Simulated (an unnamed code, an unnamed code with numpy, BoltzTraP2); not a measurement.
# BaO: deformation potentials from strained cells

Wanted: volume and shear deformation potentials of BaO, with elastic constants from the same runs. The cell was relaxed beforehand at this level; its volume lies 8.5 % under that of the starting entry.

Program: the unnamed code. Level of theory: DFT LDA, scalar-relativistic, plane waves, PAW. Results are calculated unless marked as measured.

This is a report of a sequence of runs, with most program output left out.

### 1. The starting structure

Symmetry: P6_3/mmc, No. 194, hexagonal system. Conventional cell: a = 3.703 Å, b = 3.703 Å, c = 6.472 Å, α = 90.00°, β = 90.00°, γ = 120.00°. Nearest to Ba lie 6 O at 2.68 Å. Nearest to O lie 6 Ba at 2.68 Å. Farther neighbours and most contacts between anions are not listed.

### 2. Tighter thresholds

The runs that follow take small differences, which need a base closer to rest than an ordinary relaxation gives.

The input, input.yaml:

```yaml
crystal:
  lattice:
    - [3.703490949, 2.799e-07, 0.0]
    - [-1.8517457169, 3.2073171045, 0.0]
    - [0.0, 0.0, 6.4721993917]
  atoms:
    - { symbol: Ba, position: [0.3333333333, 0.6666666667, 0.25] }
    - { symbol: Ba, position: [0.6666666667, 0.3333333333, 0.75] }
    - { symbol: O, position: [0.0, 0.0, 0.5] }
    - { symbol: O, position: [0.0, 0.0, 0.0] }
kpoints:
  mp_grid: { grid: [9, 9, 4] }
hamiltonian:
  xc: lda
scf:
  occupations: { method: fixed }
output:
  forces: true
  stress: true
  eigenvalues: true
  write_density: true
  write_potential: true
  elf: true
  volumetric_format: npy
relax:
  adjacent_minimum: "off"
  f_tol: 0.001
  max_steps: 60
  cell: { stress_tol: 0.01 }
```

Run with:

```bash
dft run input.yaml --threads 2 --pin off --max-ram 5120MiB --backend cpu --events-out ev --progress --plain --runs-dir out
```

Run time: 6.3 s. Hardware: 2 threads of Arm Neoverse V2, shared host; peak memory 0.35 GiB; 12 s of CPU time.

Little changed from the start: no atom moved by 0.005 Å and no cell edge by 0.1 %.

This step gave:

```
free energy                         : -12675.2396 eV
pressure                            : -9.43e-4 GPa
energy per atom                     : -3168.8099 eV
volume per atom                     : 19.22 Å³
VBM k                               : 0.3333, 0.3333, -0.5
CBM k                               : 0, 0.4444, 0
gap on the ground-state mesh        : 2.413 eV
direct gap on the ground-state mesh : 2.454 eV
```

### 3. Curvature at the band edges

Central differences along 13 directions give the curvature at each extremum. Two step lengths are used, which the caption names.

The input, input.yaml:

```yaml
crystal:
  lattice:
    - [3.7032111223, 2.799e-07, 0.0]
    - [-1.8516058035, 3.2070747675, 0.0]
    - [0.0, 0.0, 6.4720917579]
  atoms:
    - { symbol: Ba, position: [0.3333333333, 0.6666666667, 0.25] }
    - { symbol: Ba, position: [0.6666666667, 0.3333333333, 0.75] }
    - { symbol: O, position: [0.0, 0.0, 0.5] }
    - { symbol: O, position: [0.0, 0.0, 0.0] }
kpoints:
  mp_grid: { grid: [9, 9, 4] }
hamiltonian:
  xc: lda
scf:
  occupations: { method: gaussian, width: 0.01 }
  n_extra_bands: 10
output:
  eigenvalues: true
  eigenstates:
    kpoints:
      - [0.0, -0.5, 0.0]
      - [0.004715075, -0.502357538, 0.0]
      - [0.0, -0.495916626, 0.0]
      - [0.0, -0.5, 0.008240523]
      - [0.003334062, -0.498779649, 0.0]
      - [0.003334061, -0.504554413, 0.0]
      - [0.003334061, -0.501667031, 0.00582693]
      - [0.003334061, -0.501667031, -0.00582693]
      [... 151 more points cut here ...]
checkpoint:
  read: start.run
  write: ck
  compress: false
  write_wavefunctions: false
  write_every: 100000
```

Wall time 9 s (2 threads); peak memory 0.39 GiB.

This step gave:

| Item | Value |
| --- | --- |
| gap | 2.365 eV |
| least direct gap at the extrema | 2.386 eV |

Principal masses from central differences at 0.008 and 0.03 1/Å; none where several bands meet, where no mass tensor could be fitted or where the gap at the point is too small for a parabola. Band extrema:

| band | point | k1 | k2 | k3 | valleys in the zone | degeneracy | E - E_VBM (eV) | direct gap there (eV) | m1 (m_e) | m2 (m_e) | m3 (m_e) | DOS mass of one valley (m_e) | conductivity mass (m_e) | non-parabolicity (1/eV) |
| --- | --- | --- | --- | --- | --- | --- | --- | --- | --- | --- | --- | --- | --- | --- |
| conduction | M | 0 | -0.5 | 0 | 3 | 1 | 2.365 | 2.386 | 0.414 | 0.43 | 0.905 | 0.544 | 0.513 | - |
| valence | H | 0.3333 | 0.3333 | -0.5 | 2 | 2 | 0 | 4.803 | - | - | - | - | - | - |
| valence | M | 0 | -0.5 | 0 | 3 | 1 | -0.0207 | 2.386 | 0.572 | 0.833 | 2.06 | 0.993 | 0.873 | - |

The refined gap is 2.365 eV, 48 meV under the value on the ground-state mesh, which misses an extremum. Spin–orbit coupling is left out, and with these heavy atoms it can move the edges and change the masses.

### 4. Strained cell: uniform, +0.5 %

Uniform scaling of the cell gives the volume potentials and the stiffness against it.

The cell differs from the one that the last finished run ended in (a 3.703 → 3.722 Å, b 3.703 → 3.722 Å, c 6.472 → 6.504 Å).

The input, input.yaml:

```yaml
crystal:
  lattice:
    - [3.7217271779, 2.813e-07, 0.0]
    - [-1.8608638325, 3.2231101414, 0.0]
    - [0.0, 0.0, 6.5044522167]
  atoms:
    - { symbol: Ba, position: [0.3333333333, 0.6666666667, 0.25] }
    - { symbol: Ba, position: [0.6666666667, 0.3333333333, 0.75] }
    - { symbol: O, position: [0.0, 0.0, 0.5] }
    - { symbol: O, position: [0.0, 0.0, 0.0] }
kpoints:
  mp_grid: { grid: [9, 9, 4] }
hamiltonian:
  xc: lda
scf:
  occupations: { method: gaussian, width: 0.01 }
  n_extra_bands: 8
output:
  forces: true
  stress: true
  eigenvalues: true
  eigenstates:
    kpoints:
      - [0.5, 0.5, 0.0]
      - [0.0, 0.5, 0.0]
      - [0.5, 0.0, 0.0]
      - [0.333333333, 0.333333333, 0.5]
  write_potential: true
  volumetric_format: npy
```

It took 2.3 s on 2 threads; peak memory 0.35 GiB; 4.3 s of CPU time.

From the run's Fermi level; bands 1 to 16 are filled. Levels at the listed points:

| k1 | k2 | k3 | band 14 (eV) | band 15 (eV) | band 16 (eV) | band 17 (eV) | band 18 (eV) | band 19 (eV) |
| --- | --- | --- | --- | --- | --- | --- | --- | --- |
| 0.5 | 0.5 | 0 | -1.835 | -1.466 | -1.231 | 1.169 | 3.655 | 3.96 |
| 0 | 0.5 | 0 | -1.835 | -1.466 | -1.231 | 1.169 | 3.655 | 3.96 |
| 0.5 | 0 | 0 | -1.835 | -1.466 | -1.231 | 1.169 | 3.655 | 3.96 |
| 0.3333 | 0.3333 | 0.5 | -2.13 | -1.215 | -1.215 | 3.552 | 3.552 | 4.229 |

The pressure is -1.23 GPa.

The run ends at a pressure of -1.23 GPa.

### 5. Strained cell: uniform, -0.5 %

The same strain reversed: the difference of the two runs gives the linear term.

The cell differs from the one that the last finished run ended in (a 3.722 → 3.685 Å, b 3.722 → 3.685 Å, c 6.504 → 6.440 Å).

Changes to input.yaml since step 4:

```diff
@@ -2,5 +2,5 @@
   lattice:
-    - [3.7217271779, 2.813e-07, 0.0]
-    - [-1.8608638325, 3.2231101414, 0.0]
-    - [0.0, 0.0, 6.5044522167]
+    - [3.6846950667, 2.785e-07, 0.0]
+    - [-1.8423477745, 3.1910393937, 0.0]
+    - [0.0, 0.0, 6.4397312991]
   atoms:
```

It took 2.2 s on 2 threads; peak memory 0.35 GiB.

From the run's Fermi level; bands 1 to 16 are filled. Levels at the listed points:

| k1 | k2 | k3 | band 14 (eV) | band 15 (eV) | band 16 (eV) | band 17 (eV) | band 18 (eV) | band 19 (eV) |
| --- | --- | --- | --- | --- | --- | --- | --- | --- |
| 0.5 | 0.5 | 0 | -1.84 | -1.477 | -1.223 | 1.148 | 3.697 | 4.065 |
| 0 | 0.5 | 0 | -1.84 | -1.477 | -1.223 | 1.148 | 3.697 | 4.065 |
| 0.5 | 0 | 0 | -1.84 | -1.477 | -1.223 | 1.148 | 3.697 | 4.065 |
| 0.3333 | 0.3333 | 0.5 | -2.178 | -1.198 | -1.198 | 3.641 | 3.641 | 4.265 |

The pressure is 1.31 GPa.

The run ends at a pressure of 1.31 GPa.

### 6. Strained cell: along x, +0.5 %

A stretch along x gives the potentials and stresses for that axis.

The cell differs from the one that the last finished run ended in (a 3.685 → 3.722 Å, b 3.685 → 3.708 Å, c 6.440 → 6.472 Å).

Changes to input.yaml since step 5:

```diff
@@ -2,5 +2,5 @@
   lattice:
-    - [3.6846950667, 2.785e-07, 0.0]
-    - [-1.8423477745, 3.1910393937, 0.0]
-    - [0.0, 0.0, 6.4397312991]
+    - [3.7217271779, 2.799e-07, 0.0]
+    - [-1.8608638325, 3.2070747675, 0.0]
+    - [0.0, 0.0, 6.4720917579]
   atoms:
@@ -29 +29,5 @@
   volumetric_format: npy
+relax:
+  adjacent_minimum: "off"
+  f_tol: 0.002
+  max_steps: 30
```

The job ended after 7.4 s (2 threads; peak memory 0.4 GiB; 14 s of CPU time).

No atom moved by 0.005 Å in the relaxation.

From the run's Fermi level; bands 1 to 16 are filled. Levels at the listed points:

| k1 | k2 | k3 | band 14 (eV) | band 15 (eV) | band 16 (eV) | band 17 (eV) | band 18 (eV) | band 19 (eV) |
| --- | --- | --- | --- | --- | --- | --- | --- | --- |
| 0.5 | 0.5 | 0 | -1.837 | -1.47 | -1.225 | 1.162 | 3.677 | 3.993 |
| 0 | 0.5 | 0 | -1.832 | -1.474 | -1.23 | 1.166 | 3.664 | 4 |
| 0.5 | 0 | 0 | -1.837 | -1.47 | -1.225 | 1.162 | 3.677 | 3.993 |
| 0.3333 | 0.3333 | 0.5 | -2.145 | -1.209 | -1.209 | 3.575 | 3.575 | 4.23 |

### 7. Strained cell: along x, -0.5 %

The opposite sign, so that central differences cancel the even orders.

The cell differs from the one that the last finished run ended in (a 3.722 → 3.685 Å, b 3.708 → 3.699 Å, γ 120.1 → 119.9°).

Changes to input.yaml since step 6:

```diff
@@ -2,4 +2,4 @@
   lattice:
-    - [3.7217271779, 2.799e-07, 0.0]
-    - [-1.8608638325, 3.2070747675, 0.0]
+    - [3.6846950667, 2.799e-07, 0.0]
+    - [-1.8423477745, 3.2070747675, 0.0]
     - [0.0, 0.0, 6.4720917579]
```

Elapsed: 4.4 s, on 2 threads; peak memory 0.4 GiB.

No atom moved by 0.005 Å in the relaxation.

From the run's Fermi level; bands 1 to 16 are filled. Levels at the listed points:

| k1 | k2 | k3 | band 14 (eV) | band 15 (eV) | band 16 (eV) | band 17 (eV) | band 18 (eV) | band 19 (eV) |
| --- | --- | --- | --- | --- | --- | --- | --- | --- |
| 0.5 | 0.5 | 0 | -1.835 | -1.47 | -1.228 | 1.158 | 3.678 | 4.034 |
| 0 | 0.5 | 0 | -1.84 | -1.467 | -1.221 | 1.154 | 3.692 | 4.026 |
| 0.5 | 0 | 0 | -1.835 | -1.47 | -1.228 | 1.158 | 3.678 | 4.034 |
| 0.3333 | 0.3333 | 0.5 | -2.161 | -1.202 | -1.202 | 3.62 | 3.62 | 4.268 |

### 8. Strained cell: along z, +0.5 %

A stretch along z gives the potentials and stresses for that axis.

The cell differs from the one that the last finished run ended in (a 3.685 → 3.703 Å, c 6.472 → 6.504 Å; other edges change by under 0.2 %).

Changes to input.yaml since step 7:

```diff
@@ -2,5 +2,5 @@
   lattice:
-    - [3.6846950667, 2.799e-07, 0.0]
-    - [-1.8423477745, 3.2070747675, 0.0]
-    - [0.0, 0.0, 6.4720917579]
+    - [3.7032111223, 2.799e-07, 0.0]
+    - [-1.8516058035, 3.2070747675, 0.0]
+    - [0.0, 0.0, 6.5044522167]
   atoms:
@@ -29,5 +29 @@
   volumetric_format: npy
-relax:
-  adjacent_minimum: "off"
-  f_tol: 0.002
-  max_steps: 30
```

Wall time 2.4 s (2 threads); peak memory 0.34 GiB.

From the run's Fermi level; bands 1 to 16 are filled. Levels at the listed points:

| k1 | k2 | k3 | band 14 (eV) | band 15 (eV) | band 16 (eV) | band 17 (eV) | band 18 (eV) | band 19 (eV) |
| --- | --- | --- | --- | --- | --- | --- | --- | --- |
| 0.5 | 0.5 | 0 | -1.837 | -1.464 | -1.231 | 1.161 | 3.665 | 3.994 |
| 0 | 0.5 | 0 | -1.837 | -1.464 | -1.231 | 1.161 | 3.665 | 3.994 |
| 0.5 | 0 | 0 | -1.837 | -1.464 | -1.231 | 1.161 | 3.665 | 3.994 |
| 0.3333 | 0.3333 | 0.5 | -2.147 | -1.209 | -1.209 | 3.596 | 3.596 | 4.266 |

At this level the gap is 2.42 eV on the k-mesh of the self-consistent run, which can miss the band edges.

### 9. Strained cell: along z, -0.5 %

The cell differs from the one that the last finished run ended in (c 6.504 → 6.440 Å).

Changes to input.yaml since step 8:

```diff
@@ -4,3 +4,3 @@
     - [-1.8516058035, 3.2070747675, 0.0]
-    - [0.0, 0.0, 6.5044522167]
+    - [0.0, 0.0, 6.4397312991]
   atoms:
```

Wall time 2.2 s (2 threads); peak memory 0.34 GiB.

From the run's Fermi level; bands 1 to 16 are filled. Levels at the listed points:

| k1 | k2 | k3 | band 14 (eV) | band 15 (eV) | band 16 (eV) | band 17 (eV) | band 18 (eV) | band 19 (eV) |
| --- | --- | --- | --- | --- | --- | --- | --- | --- |
| 0.5 | 0.5 | 0 | -1.837 | -1.479 | -1.223 | 1.156 | 3.688 | 4.029 |
| 0 | 0.5 | 0 | -1.837 | -1.479 | -1.223 | 1.156 | 3.688 | 4.029 |
| 0.5 | 0 | 0 | -1.837 | -1.479 | -1.223 | 1.156 | 3.688 | 4.029 |
| 0.3333 | 0.3333 | 0.5 | -2.161 | -1.204 | -1.204 | 3.596 | 3.596 | 4.228 |

The run ends at a pressure of 0.46 GPa.

### 10. Deformation potentials

Levels of different cells share no zero. Differences between bands need none; single edges are taken against the potential at the nuclei.

This step: DFT LDA, scalar-relativistic, plane waves, PAW (unnamed code with numpy post-processing).

This step gave:

```
modulus for uniform scaling (Voigt)     : 84.6 GPa
conduction volume potential             : 1.896 eV, from the electrostatic potential at the nuclei
valence volume potential                : 0.639 eV, from the electrostatic potential at the nuclei
longitudinal constants                  : 123.7, 123.7, 182 GPa, along x, y and z of the run's Cartesian frame, ions relaxed
effective acoustic potentials           : 1.82, 0.61 eV, electrons and holes, as the scattering model takes them: the volume part, with a shear part where a uniaxial potential or b and d were obtained; below cubic symmetry the r.m.s. over the strain directions that were run, each counted once
bulk modulus                            : 84.1 GPa
volume deformation potential of the gap : 1.258 eV, dE_gap/dlnV
pressure coefficient of the gap         : -15.2 meV/GPa
```

Central differences at +-0.005; hydro per unit volume strain; mean over a degenerate set; potential at the nuclei: smooth potential under a Gaussian of 0.2 Å, mean over atoms; neither reference gives absolute potentials. Deformation, by row:

| strain | band | point | kx (Å⁻¹) | ky (Å⁻¹) | kz (Å⁻¹) | dE/d(strain), from the electrostatic potential at the nuclei (eV) | the same from the deepest semicore band (eV) | lowest branch less the mean (eV) | highest branch less the mean (eV) |
| --- | --- | --- | --- | --- | --- | --- | --- | --- | --- |
| hydro | conduction | M | -0.848 | 0.49 | 0 | 1.896 | - | - | - |
| hydro | valence | H | -1.131 | 0 | -0.485 | 0.639 | - | 0 | 0 |
| xx | conduction | M | -0.848 | 0.49 | 0 | 1.924 | - | - | - |
| xx | conduction | M | 0 | -0.98 | 0 | 2.762 | - | - | - |
| xx | valence | H | -1.131 | 0 | -0.485 | 0.831 | - | 0 | 0 |
| zz | conduction | M | -0.848 | 0.49 | 0 | 1.279 | - | - | - |
| zz | valence | H | -1.131 | 0 | -0.485 | 0.249 | - | 0 | 0 |

One per cent more volume, by uniform scaling, moves the gap of 2.37 eV by +13 meV.

### 11. What came out

| Property | Result |
| --- | --- |
| modulus for uniform scaling (Voigt) | 84.6 GPa |
| conduction volume potential | 1.896 eV, from the electrostatic potential at the nuclei |
| valence volume potential | 0.639 eV, from the electrostatic potential at the nuclei |
| longitudinal constants | 123.7, 123.7, 182 GPa, along x, y and z of the run's Cartesian frame, ions relaxed |
| effective acoustic potentials | 1.82, 0.61 eV, electrons and holes, as the scattering model takes them: the volume part, with a shear part where a uniaxial potential or b and d were obtained; below cubic symmetry the r.m.s. over the strain directions that were run, each counted once |
| bulk modulus | 84.1 GPa |
| volume deformation potential of the gap | 1.258 eV, dE_gap/dlnV |
| pressure coefficient of the gap | -15.2 meV/GPa |

**Reading.** The gap changes by 1.26 eV per unit of uniform volume strain, and by -15 meV per GPa of hydrostatic pressure. Uniform shrinking of the cell narrows the gap. Differences between bands need no reference. Shifts of a single edge depend on the reference, and the one used here is not absolute. Spin–orbit coupling is left out, which can shift and split bands of the heavier elements.

[Launcher and loader lines and one remark on files are left out of these logs.]

[Logs are printed without paths, hosts, clocks, repeated set-up lines and the standing remarks that a program may print on its own settings, such as how far it seeks lower states.]

[Hosts, paths, dates, database ids (printed as entryN), source tags and the programs' standing remarks are cut or masked in the printed files.]
